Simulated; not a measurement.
**The substitutional impurity S_O in MgO (Fm-3m) at charge −1**

Aim: the structure, spin and electronic states of S_O in MgO (Fm-3m) with charge −1. The model is a cell of 54 host atoms with 1 O taken out and 1 S put in.

Program: an electronic-structure code. Level of theory: plane-wave PAW DFT, r2SCAN; relaxation and single points of a defect supercell at fixed charge in a uniform background. Results are calculated unless marked as measured.

## (1) Starting point

The cell holds 54 atoms: 27 Mg, 26 O and 1 S. Its edges and angles: a = 8.925 Å, b = 8.925 Å, c = 8.925 Å, α = 60.0°, β = 60.0°, γ = 60.0°. It derives from MgO (space group Fm-3m). Nearest the centre at fractional (0.500, 0.500, 0.500): S28 at 0.00 Å, Mg51 at 2.10 Å, Mg47 at 2.10 Å, Mg35 at 2.10 Å, Mg45 at 2.10 Å, Mg29 at 2.10 Å, Mg33 at 2.10 Å, O30 at 2.98 Å. The cell carries charge −1.

Screening for the image-charge correction: ε∞ = 3.24, ε0 = 10.37, from a response run on this crystal (DFPT, PBEsol) at that run's own cell.

The cell's shortest repeat is 8.9 Å.

The total moment is held at 1 μB.

## (2) Relaxation, r2SCAN

Each atom starts 0.05 Å or so off its site in a random direction: a symmetric start keeps its symmetry, and would miss off-centre moves and Jahn–Teller distortions. Forces are taken at one point at (¼, ¼, ¼). The cell holds 1 electron more than the neutral one, with a uniform background that keeps it neutral on the whole. The electron count is odd, so at least one spin is unpaired; this run locks the moment at 1 μB.

The input, qm1_M1.relax/input.yaml:

```yaml
crystal:
  lattice:
    - [0.0, 6.31124291, 6.31124291]
    - [6.31124291, 0.0, 6.31124291]
    - [6.31124291, 6.31124291, 0.0]
  atoms:
    - { symbol: Mg, position: [0.0, 0.0, 0.0] }
    - { symbol: O, position: [0.16666667, 0.16666667, 0.16666667] }
    - { symbol: Mg, position: [0.0, 0.0, 0.33333333] }
    - { symbol: O, position: [0.16666667, 0.16666667, 0.5] }
    - { symbol: Mg, position: [0.0, 0.0, 0.66666667] }
    - { symbol: O, position: [0.16666667, 0.16666667, 0.83333333] }
    - { symbol: Mg, position: [0.0, 0.33333333, 0.0] }
    - { symbol: O, position: [0.16666667, 0.5, 0.16666667] }
    - { symbol: Mg, position: [0.0, 0.33333333, 0.33333333] }
    - { symbol: O, position: [0.16666667, 0.5, 0.5] }
    - { symbol: Mg, position: [0.0, 0.33333333, 0.66666667] }
    - { symbol: O, position: [0.16666667, 0.5, 0.83333333] }
    - { symbol: Mg, position: [0.0, 0.66666667, 0.0] }
    - { symbol: O, position: [0.16666667, 0.83333333, 0.16666667] }
    - { symbol: Mg, position: [0.0, 0.66666667, 0.33333333] }
    - { symbol: O, position: [0.16666667, 0.83333333, 0.5] }
    - { symbol: Mg, position: [0.0, 0.66666667, 0.66666667] }
    - { symbol: O, position: [0.16666667, 0.83333333, 0.83333333] }
    - { symbol: Mg, position: [0.33333333, 0.0, 0.0] }
    - { symbol: O, position: [0.5, 0.16666667, 0.16666667] }
    - { symbol: Mg, position: [0.33333333, 0.0, 0.33333333] }
    - { symbol: O, position: [0.5, 0.16666667, 0.5] }
    - { symbol: Mg, position: [0.33333333, 0.0, 0.66666667] }
    - { symbol: O, position: [0.5, 0.16666667, 0.83333333] }
    - { symbol: Mg, position: [0.33333333, 0.33333333, 0.0] }
    - { symbol: O, position: [0.5, 0.5, 0.16666667] }
    - { symbol: Mg, position: [0.33333333, 0.33333333, 0.33333333] }
    - { symbol: S, position: [0.5, 0.5, 0.5] }
    - { symbol: Mg, position: [0.33333333, 0.33333333, 0.66666667] }
    - { symbol: O, position: [0.5, 0.5, 0.83333333] }
    - { symbol: Mg, position: [0.33333333, 0.66666667, 0.0] }
    - { symbol: O, position: [0.5, 0.83333333, 0.16666667] }
    - { symbol: Mg, position: [0.33333333, 0.66666667, 0.33333333] }
    - { symbol: O, position: [0.5, 0.83333333, 0.5] }
    - { symbol: Mg, position: [0.33333333, 0.66666667, 0.66666667] }
    - { symbol: O, position: [0.5, 0.83333333, 0.83333333] }
    - { symbol: Mg, position: [0.66666667, 0.0, 0.0] }
    - { symbol: O, position: [0.83333333, 0.16666667, 0.16666667] }
    - { symbol: Mg, position: [0.66666667, 0.0, 0.33333333] }
    - { symbol: O, position: [0.83333333, 0.16666667, 0.5] }
    - { symbol: Mg, position: [0.66666667, 0.0, 0.66666667] }
    - { symbol: O, position: [0.83333333, 0.16666667, 0.83333333] }
    - { symbol: Mg, position: [0.66666667, 0.33333333, 0.0] }
    - { symbol: O, position: [0.83333333, 0.5, 0.16666667] }
    - { symbol: Mg, position: [0.66666667, 0.33333333, 0.33333333] }
    - { symbol: O, position: [0.83333333, 0.5, 0.5] }
    - { symbol: Mg, position: [0.66666667, 0.33333333, 0.66666667] }
    - { symbol: O, position: [0.83333333, 0.5, 0.83333333] }
    - { symbol: Mg, position: [0.66666667, 0.66666667, 0.0] }
    - { symbol: O, position: [0.83333333, 0.83333333, 0.16666667] }
    - { symbol: Mg, position: [0.66666667, 0.66666667, 0.33333333] }
    - { symbol: O, position: [0.83333333, 0.83333333, 0.5] }
    - { symbol: Mg, position: [0.66666667, 0.66666667, 0.66666667] }
    - { symbol: O, position: [0.83333333, 0.83333333, 0.83333333] }
  host:
    repeats: [3, 3, 3]
    atoms:
      - { symbol: Mg, position: [0.0, 0.0, 0.0] }
      - { symbol: O, position: [0.5, 0.5, 0.5] }
total_charge: -1
basis:
  ecutwfc: 500
  xc_grid: 2
hamiltonian:
  xc: r2scan
  pseudopotentials: { kind: paw, paw: { folder: soft_1 } }
kpoints:
  mp_grid: { grid: [1, 1, 1], shift: [0.25, 0.25, 0.25] }
magnetization:
  spin_polarized: true
  initial_magnetization: 1
  spin_locking: { lock_magnetization: hard }
scf:
  occupations: { method: fixed }
  max_iter: 80
output:
  forces: true
  charged_corrections:
    epsilon: 3.24
    static_epsilon: 10.37
    defect_position: [0.5, 0.5, 0.5]
relax:
  f_tol: 0.02
  max_steps: 80
  random_displacement: { amplitude: 0.05, seed: 5594 }
checkpoint:
  write: "../qm1_M1.relax.run"
  compress: false
  write_wavefunctions: true
  write_every: 100000
```

Started as:

```
$ dft run input.yaml --threads 4 --pin off --max-ram 7536MiB --backend cpu --events-out ev --progress --plain --runs-dir out
```

Numbers of over 12 decimals in the logs are rounded to 6 here.

What it wrote:

```text
[... repeated set-up lines and file paths are left out, and long positions are rounded to six places ...]
Warning: This run holds its total moment fixed (magnetization.spin_locking.lock_magnetization: hard) and mixes its density by anderson or broyden (scf.mixing.algorithm, typed or taken by auto). [...]
Engine: dft, aarch64-unknown-linux-gnu
Pseudopotentials: kind: paw
Pseudopotential: Mg, paw, valence charge 10, recommended cutoff 500 eV (meta_gga), soft_1/Mg.paw
Pseudopotential: O, paw, valence charge 6, recommended cutoff 500 eV (meta_gga), soft_1/O.paw
Pseudopotential: S, paw, valence charge 6, recommended cutoff 500 eV (meta_gga), soft_1/S.paw
Functional definition: r2SCAN
  parameter k0 = 0.174
  parameter k1 = 0.065
  parameter a1 = 4.9479
  exchange = r2scan_x(k0 = k0, k1 = k1, a1 = a1)
  correlation = r2scan_c
Crystal: 54 atoms, lattice volume = 502.776 Å³
Basis set: ecut = 500 eV, 12675 PW (Γ), exchange–correlation on 144×144×144 points (8 copies of the dense FFT grid, shifted against one another)
Bands: 271, of which v1, the nominal top of the filled ones, is band 217 counted from 1 (216 counted from 0)
Symmetry: 1 space group operations
k-points: 1
Non-local potential: Mg, projectors of the file, l = 0: 3, l = 1: 2, l = 2: 1
Non-local potential: O, projectors of the file, l = 0: 2, l = 1: 2, l = 2: 1
Non-local potential: S, projectors of the file, l = 0: 2, l = 1: 2, l = 2: 1
PAW form: soft (Blöchl's): semilocal exchange-correlation on the pseudo side does not see the compensation charge
PAW frozen core: Mg, regenerated for the run's functional (the file was generated under x = pbe(κ = 0.804, μ = 0.219515), c = pbe(β = 0.066725))
PAW frozen core: O, regenerated for the run's functional (the file was generated under x = pbe(κ = 0.804, μ = 0.219515), c = pbe(β = 0.066725))
PAW frozen core: S, regenerated for the run's functional (the file was generated under x = pbe(κ = 0.804, μ = 0.219515), c = pbe(β = 0.066725))
PAW one-centre angular grid: Mg, 302 points (default); XC on 224 Gauss nodes
PAW one-centre angular grid: O, 302 points (default); XC on 160 Gauss nodes
PAW one-centre angular grid: S, 302 points (default); XC on 160 Gauss nodes
Initial density: superposition of atomic densities (chi_scale 0.1, normalization cell, long waves kept (reshape's long-wave potential 0.31 eV rms))
Starting moments: Σ|m| = 1 μB on 54 of 54 sites
Initial wavefunctions: pseudopotential atomic-orbital guess
Functional: x = r2scan, c = r2scan; τ floored in thin density (d = 2e-4 eV/Å³)
SCF iter   1: F=—  HF=-67761.270768 eV  |F-HF|=—  |Δ(HF+E_count)|=         —  Δρ=3.88e-2 (↑3.50e-2 ↓3.88e-2)  dr2=1.77e1  dr2_τ=4.70e-1  dr2_m=2.06e-2  M=1.000 μB ∫|m|=1.000 μB  β_m=1.20  ethr=3.10e-3  ⟨swp⟩=6.0  Hψ=1586  notcnv=0  defer=98
preconditioner: auto → Resta (q_TF=auto, 2.661 Å⁻¹)  ε∞=3.1  [insulator: Δε(μ)=0.674 eV  Ē_g=16.871 eV  n_scr=168 (ndim 8)  ℏωp=24.4 eV  f_vac=0.000  ε∞_Penn≈3.1]
spin=Collinear: Resta preconditioning applied to the charge; magnetization (m = ρ↑ − ρ↓) channel mixes plain (no charge-response kernel on spin).
SCF iter   2: F=—  HF=-67766.856235 eV  |F-HF|=—  |Δ(HF+E_count)|=    5.59e0  Δρ=2.61e-2 (↑2.61e-2 ↓2.55e-2)  dr2=9.20e0  dr2_τ=7.83e-2  dr2_m=8.53e-4  M=1.000 μB ∫|m|=1.036 μB  β_m=1.20  ethr=3.10e-3  ⟨swp⟩=3.0  Hψ=756  notcnv=0  defer=102  κ⁻¹=1.0e0(r=1)
SCF iter   3: F=—  HF=-67769.998015 eV  |F-HF|=—  |Δ(HF+E_count)|=    3.14e0  Δρ=8.96e-3 (↑8.38e-3 ↓8.96e-3)  dr2=1.14e0  dr2_τ=2.01e-2  dr2_m=3.61e-3  M=1.000 μB ∫|m|=1.038 μB  β_m=1.20  ethr=2.13e-3  ⟨swp⟩=4.0  Hψ=896  notcnv=0  defer=103  κ⁻¹=9.7e-2(r=2)
SCF iter   4: F=—  HF=-67770.881992 eV  |F-HF|=—  |Δ(HF+E_count)|=   8.84e-1  Δρ=4.26e-3 (↑3.91e-3 ↓4.26e-3)  dr2=1.63e-1  dr2_τ=3.15e-3  dr2_m=1.15e-3  M=1.000 μB ∫|m|=1.033 μB  β_m=1.20  ethr=2.62e-4  ⟨swp⟩=3.5  Hψ=968  notcnv=0  defer=105  κ⁻¹=7.8e-3(r=3)
SCF iter   5: F=—  HF=-67770.931677 eV  |F-HF|=—  |Δ(HF+E_count)|=   4.97e-2  Δρ=1.88e-3 (↑1.88e-3 ↓1.72e-3)  dr2=3.21e-2  dr2_τ=5.91e-4  dr2_m=1.06e-3  M=1.000 μB ∫|m|=1.027 μB  β_m=1.20  ethr=3.75e-5  ⟨swp⟩=2.0  Hψ=879  notcnv=0  defer=105  κ⁻¹=3.4e-3(r=4)
SCF iter   6: F=—  HF=-67770.954091 eV  |F-HF|=—  |Δ(HF+E_count)|=   2.24e-2  Δρ=5.87e-4 (↑5.87e-4 ↓5.33e-4)  dr2=3.36e-3  dr2_τ=7.70e-5  dr2_m=4.63e-5  M=1.000 μB ∫|m|=1.027 μB  β_m=1.20  ethr=7.40e-6  ⟨swp⟩=3.0  Hψ=881  notcnv=0  defer=105  κ⁻¹=4.7e-4(r=5)
SCF iter   7: F=—  HF=-67770.956619 eV  |F-HF|=—  |Δ(HF+E_count)|=   2.53e-3  Δρ=2.51e-4 (↑2.51e-4 ↓2.50e-4)  dr2=4.96e-4  dr2_τ=2.00e-5  dr2_m=9.50e-7  M=1.000 μB ∫|m|=1.027 μB  β_m=1.20  ethr=7.75e-7  ⟨swp⟩=2.0  Hψ=919  notcnv=0  defer=105  κ⁻¹=4.2e-5(r=6)
SCF iter   8: F=—  HF=-67770.957724 eV  |F-HF|=—  |Δ(HF+E_count)|=   1.10e-3  Δρ=1.36e-4 (↑1.36e-4 ↓1.35e-4)  dr2=1.36e-4  dr2_τ=6.91e-6  dr2_m=1.16e-7  M=1.000 μB ∫|m|=1.027 μB  β_m=1.20  ethr=1.15e-7  ⟨swp⟩=2.0  Hψ=875  notcnv=0  defer=105  κ⁻¹=6.9e-6(r=7)
SCF iter   9: F=—  HF=-67770.958001 eV  |F-HF|=—  |Δ(HF+E_count)|=   2.77e-4  Δρ=3.73e-5 (↑3.73e-5 ↓3.50e-5)  dr2=1.41e-5  dr2_τ=3.46e-7  dr2_m=8.47e-8  M=1.000 μB ∫|m|=1.027 μB  β_m=1.20  ethr=3.14e-8  ⟨swp⟩=2.0  Hψ=875  notcnv=0  defer=105  κ⁻¹=7.5e-7(r=8)
SCF iter  10: F=-67770.958014 eV  HF=-67770.958012 eV  |F-HF|=1.45e-6  |Δ(HF+E_count)|=   1.13e-5  Δρ=2.04e-5 (↑2.00e-5 ↓2.04e-5)  dr2=4.14e-6  dr2_τ=6.16e-8  dr2_m=1.46e-8  M=1.000 μB ∫|m|=1.027 μB  ethr=2.31e-9  ⟨swp⟩=3.5  Hψ=1309  notcnv=0
SCF 1 converged in 10 iterations: F = -67770.958014 eV  dr2 = 4.14e-6
  greatest PAW one-centre occupation: 1.000 electrons in one spin orbital (limit 2), on the Mg atom at site 32 (counted from 0), in its partial waves of l = 0
relax step   1: F+E_penalty+E_count = -67770.95801371 eV  Δ(F+E_penalty+E_count) = +0.000e0 eV  max|allowed force component| = 5.860e0 eV/Å  Δτ_max = 0.0000 Å  (10 SCF iters, dr2 threshold 1.00e-5 eV, accepted)
[... the SCF cycles and remarks between the steps are left out from here to the last step ...]
relax step   2: F+E_penalty+E_count = -67773.13121609 eV  Δ(F+E_penalty+E_count) = -2.173e0 eV  max|allowed force component| = 1.173e0 eV/Å  Δτ_max = 0.1487 Å  (7 SCF iters, dr2 threshold 1.00e-4 eV, accepted)
relax step   3: F+E_penalty+E_count = -67773.54779259 eV  Δ(F+E_penalty+E_count) = -4.166e-1 eV  max|allowed force component| = 1.513e-1 eV/Å  Δτ_max = 0.0707 Å  (7 SCF iters, dr2 threshold 8.60e-5 eV, accepted)
relax step   4: F+E_penalty+E_count = -67773.56109727 eV  Δ(F+E_penalty+E_count) = -1.330e-2 eV  max|allowed force component| = 2.499e-2 eV/Å  Δτ_max = 0.0128 Å  (7 SCF iters, dr2 threshold 1.43e-6 eV, accepted)
SCF iter   1: F=—  HF=-67773.560662 eV  |F-HF|=—  |Δ(HF+E_count)|=         —  Δρ=3.50e-5 (↑3.32e-5 ↓3.50e-5)  dr2=1.62e-5  dr2_τ=8.14e-5  dr2_m=6.86e-8  M=1.000 μB ∫|m|=1.027 μB  β_m=1.20  ethr=3.24e-8  ⟨swp⟩=4.0  Hψ=1127  notcnv=0  defer=105
SCF iter   2: F=—  HF=-67773.561229 eV  |F-HF|=—  |Δ(HF+E_count)|=   5.67e-4  Δρ=2.41e-5 (↑2.41e-5 ↓2.39e-5)  dr2=7.75e-6  dr2_τ=1.61e-7  dr2_m=1.25e-9  M=1.000 μB ∫|m|=1.027 μB  β_m=1.20  ethr=3.74e-9  ⟨swp⟩=2.0  Hψ=905  notcnv=0  defer=94  κ⁻¹=1.0e0(r=1)
SCF iter   3: F=—  HF=-67773.561229 eV  |F-HF|=—  |Δ(HF+E_count)|=   5.49e-7  Δρ=1.27e-5 (↑1.24e-5 ↓1.27e-5)  dr2=1.96e-6  dr2_τ=4.45e-8  dr2_m=1.66e-9  M=1.000 μB ∫|m|=1.027 μB  β_m=1.20  ethr=1.79e-9  ⟨swp⟩=2.0  Hψ=707  notcnv=0  defer=94  κ⁻¹=2.4e-2(r=2)
SCF iter   4: F=—  HF=-67773.561230 eV  |F-HF|=—  |Δ(HF+E_count)|=   6.42e-7  Δρ=2.59e-6 (↑2.55e-6 ↓2.59e-6)  dr2=7.74e-8  dr2_τ=1.21e-9  dr2_m=5.56e-10  M=1.000 μB ∫|m|=1.027 μB  β_m=1.20  ethr=2.31e-11  ⟨swp⟩=3.0  Hψ=2026  notcnv=0  κ⁻¹=3.9e-4(r=3)
SCF iter   5: F=-67773.561230 eV  HF=-67773.561230 eV  |F-HF|=4.99e-9  |Δ(HF+E_count)|=   3.54e-8  Δρ=1.40e-6 (↑1.40e-6 ↓1.26e-6)  dr2=2.37e-8  dr2_τ=2.67e-10  dr2_m=3.32e-10  M=1.000 μB ∫|m|=1.027 μB  ethr=1.79e-11  ⟨swp⟩=3.0  Hψ=1414  notcnv=0
SCF 5 converged in 5 iterations: F = -67773.561230 eV  dr2 = 2.37e-8
relax step   5: F+E_penalty+E_count = -67773.56122973 eV  Δ(F+E_penalty+E_count) = -1.325e-4 eV  max|allowed force component| = 1.816e-3 eV/Å  Δτ_max = 0.0010 Å  (5 SCF iters, accepted)
NSCF: frozen V_eff on 1 k-points
the band table was solved once a step of the walk had ended and its energy, with any forces and stress, was formed, with the checks that follow a solve (2273 applications of the Hamiltonian). They found nothing against the state; [...]
iter 1 solved again at ethr=5.46e-12 eV; its pass at ethr=3.10e-3 eV (dr2=2.36e-8 eV) is discarded
SCF iter   1: F=—  HF=-67773.561230 eV  |F-HF|=—  |Δ(HF+E_count)|=         —  Δρ=1.40e-6 (↑1.40e-6 ↓1.26e-6)  dr2=2.37e-8  dr2_τ=2.67e-10  dr2_m=3.32e-10  M=1.000 μB ∫|m|=1.027 μB  β_m=1.20  ethr=5.46e-12  ⟨swp⟩=1.0  Hψ=1506  notcnv=0
SCF iter   2: F=-67773.561230 eV  HF=-67773.561230 eV  |F-HF|=3.00e-9  |Δ(HF+E_count)|=   4.37e-9  Δρ=9.86e-7 (↑9.50e-7 ↓9.86e-7)  dr2=1.33e-8  dr2_τ=1.46e-10  dr2_m=1.45e-11  M=1.000 μB ∫|m|=1.027 μB  ethr=5.46e-12  ⟨swp⟩=2.0  Hψ=983  notcnv=0
SCF 6 converged in 2 iterations: F = -67773.561230 eV  dr2 = 1.33e-8
NSCF: frozen V_eff on 1 k-points
the band table was solved once a step of the walk had ended and its energy, with any forces and stress, was formed, with the checks that follow a solve (1590 applications of the Hamiltonian). They found nothing against the state; [...]
SCF converged after 2 iterations
Stability not checked: this state was not tested for a lower state beside it, because the mixer in use, unlike msr1, does not test its closes by its own steps (another_mixer; see scf.mixing.algorithm and scf.lower_state_search)
Magnetization: 1.0000 μB (217.0000 up, 216.0000 down)
Absolute magnetization: 1.0268 μB (∫|ρ↑−ρ↓|, with the PAW one-centre terms)
Spin contamination: 0.0002 ħ² per cell (⟨S²⟩ above its minimum at these occupations)
Per-site moments (μB) at R_I (Å): [(0.00543308, 0.854495), (0.011029, 0.866640), (0.00570716, 0.853248), [... 51 left out ...]
Free energy (F): -67773.561230 eV
Harris-Foulkes:  -67773.561230 eV  (|F-HF|=3.00e-9)
Internal energy: -67773.561230 eV  (E = F + TS)
E sigma→0 (E₀):  -67773.561230 eV
Fermi energy:    14.106507 (↑ 14.106507, ↓ 8.442195) eV
--- Per-component energies (eV) ---
  E_band       = -8320.873186
  E_kinetic    = 6581.362024
  E_local      = -45643.821863  (includes V_loc(G=0)·N_el)
  E_nonlocal   = 6648.520421
  E_hartree    = 15222.320322
  E_xc         = -2697.418283
  E_vxc        = -3852.864369  (∫ρ·V_xc dr)
  E_paw        = -13118.865469  (= ΣΔE_a)
  E_vpaw       = -2742.210442  (= ΣTr[D̂ρ^β])
  E_aug_tail   = 0.007076  (compensation charges beyond the density's cutoff)
  E_vtau       = 243.493714  (kinetic-family band-sum trace: ∫τ·v_τ [+ j·A + Jᵃ·Aᵃ] dr)
  E_ewald      = -34764.017605
  E_core_change = -1.647854  (= ΣΔE_core)
  E_smearing   = -0.000000  (= −TS)
  E_closure    = 0.000000  (closes the sum)
  E_deformation_potential = -18.602385  (in the stress; not in F)
  Σ components = -67773.561230   (vs F -67773.561230, Δ=0.00e0)
--- Forces (eV/Å), atoms counted from 1 ---
  atom   1  Mg    -0.00008033     0.00026894    -0.00047654
  atom   2  O      0.00034135     0.00078931    -0.00072590
  [... 9 atoms left out ...]
  atom  12  O     -0.00013284     0.00129065    -0.00066888
  [... 15 atoms left out ...]
  atom  28  S      0.00016290     0.00083919    -0.00207597
  atom  29  Mg    -0.00079649     0.00065456    -0.00020627
  atom  30  O     -0.00023761     0.00200557    -0.00122998
  [... 1 atom left out ...]
  atom  32  O     -0.00036894     0.00026722    -0.00107333
  atom  33  Mg    -0.00017011     0.00208091    -0.00017550
  [... 1 atom left out ...]
  atom  35  Mg    -0.00037027     0.00078599    -0.00031005
  [... 9 atoms left out ...]
  atom  45  Mg     0.00056296     0.00157708     0.00059042
  [... 1 atom left out ...]
  atom  47  Mg    -0.00003833     0.00031948     0.00072914
  [... 3 atoms left out ...]
  atom  51  Mg    -0.00037082     0.00221098    -0.00093835
  [... 3 atoms left out ...]
  max |Σ_I F_I| component: 4.13e-2 eV/Å
--- Charged-cell corrections in eV (Makov–Payne, q = -1.000 e, ε = 10.370) ---
  F (periodic)     = -67773.561230  (uncorrected; the corrections below are reported, never added to it)
  E_corr1          = +0.252188  (monopole, q²α_M/2εL)
  F Makov-Payne    = -67773.309042  (F + E_corr1; no measured alignment; for a localised charge, not one spread in a band: unchecked)
  no potential alignment in this run, which stands beside a crystal: run the host's input off dft write-host-input, and read the two finished runs by dft place-levels (neither reads a slab, a wire or a sheet, whose cell leaves a vacuum)
--- Band table (eV) ---
  k-point 0 ↑: bands = ["-67.0384", "-67.0374", "-67.0372", "-67.0371", [... 263 left out ...] "21.3991", "21.3993", "21.5486", "21.6135"]
  k-point 0 ↓: bands = ["-67.0348", "-67.0338", "-67.0336", "-67.0335", [... 263 left out ...] "21.4821", "21.4823", "21.6294", "21.6918"]
--- Relaxed structure (5 steps of the walk, 5 accepted, 0 SCFs on fresh bases) ---
  F+E_penalty+E_count = -67773.56122973 eV   max|allowed force component| = 1.816e-3 eV/Å
  atoms:
    - { symbol: Mg, position: [0.000184, -0.000983, 0.000842] }
    - { symbol: O, position: [0.166646, 0.165465, 0.167291] }
    [... 9 atoms left out ...]
    - { symbol: O, position: [0.162481, 0.499034, 0.838521] }
    [... 15 atoms left out ...]
    - { symbol: S, position: [0.500189, 0.499069, 0.500788] }
    - { symbol: Mg, position: [0.320456, 0.319350, 0.680547] }
    - { symbol: O, position: [0.500187, 0.499074, 0.838458] }
    [... 1 atom left out ...]
    - { symbol: O, position: [0.500185, 0.836740, 0.163127] }
    - { symbol: Mg, position: [0.320445, 0.678787, 0.321093] }
    [... 1 atom left out ...]
    - { symbol: Mg, position: [0.320432, 0.678767, 0.680535] }
    [... 9 atoms left out ...]
    - { symbol: Mg, position: [0.679897, 0.319324, 0.321091] }
    [... 1 atom left out ...]
    - { symbol: Mg, position: [0.679880, 0.319304, 0.680538] }
    [... 3 atoms left out ...]
    - { symbol: Mg, position: [0.679886, 0.678792, 0.321056] }
    [... 3 atoms left out ...]
```

Elapsed: 2.4 min, on 4 threads of Arm Neoverse V1, shared host; peak memory 2.4 GiB; 9.2 min of CPU time.

The steps of the relaxation:

```
step  energy less that of the first step (eV)  largest force component (eV/Å)
   1                                   0.0000                          5.8598
   2                                  -2.1732                          1.1730
   3                                  -2.5898                          0.1513
   4                                  -2.6031                          0.0250
   5                                  -2.6032                          0.0018
```

The atoms that moved most (Å, from the sites as typed, ahead of the random displacement, the mean shift of all atoms taken out):

| atom | dx | dy | dz | length |
| --- | --- | --- | --- | --- |
| Mg33 | 0.000 | -0.165 | 0.000 | 0.165 |
| Mg51 | 0.000 | 0.000 | 0.165 | 0.165 |
| Mg45 | -0.165 | 0.000 | 0.000 | 0.165 |
| Mg35 | 0.165 | 0.000 | 0.000 | 0.165 |
| Mg47 | 0.000 | 0.165 | 0.000 | 0.165 |
| Mg29 | 0.000 | 0.000 | -0.165 | 0.165 |
| O32 | 0.000 | -0.028 | 0.028 | 0.039 |
| O44 | -0.028 | 0.000 | 0.028 | 0.039 |

The largest force component ends at 0.0018 eV/Å, within the tolerance of 0.02 eV/Å. The energy fell by 2.60 eV, counted from the randomly displaced start.

Neighbours of S28 at the end:

| atom | distance (Å) |
| --- | --- |
| Mg51 | 2.268 |
| Mg33 | 2.269 |
| Mg47 | 2.269 |
| Mg45 | 2.269 |
| Mg35 | 2.269 |
| Mg29 | 2.269 |
| O26 | 3.014 |
| O34 | 3.014 |
| O46 | 3.014 |
| O32 | 3.014 |
| O10 | 3.014 |
| O30 | 3.014 |
| O22 | 3.014 |
| O16 | 3.014 |
| O44 | 3.014 |
| O40 | 3.014 |

(Continued in part 2 of 2.)

[Logs are printed without paths, hosts, clocks, repeated set-up lines and the standing remarks that a program may print on its own settings, such as how far it seeks lower states.]

[Hosts, paths, dates, database ids (printed as entryN), source tags and the programs' standing remarks are cut or masked in the printed files.]

[A defect's name tells the site on which it was built; relaxed atoms can leave that site.]

[For some hosts the program warned that the k-mesh of the response run may be too coarse for force constants and the static dielectric constant; such warnings are not shown here.]
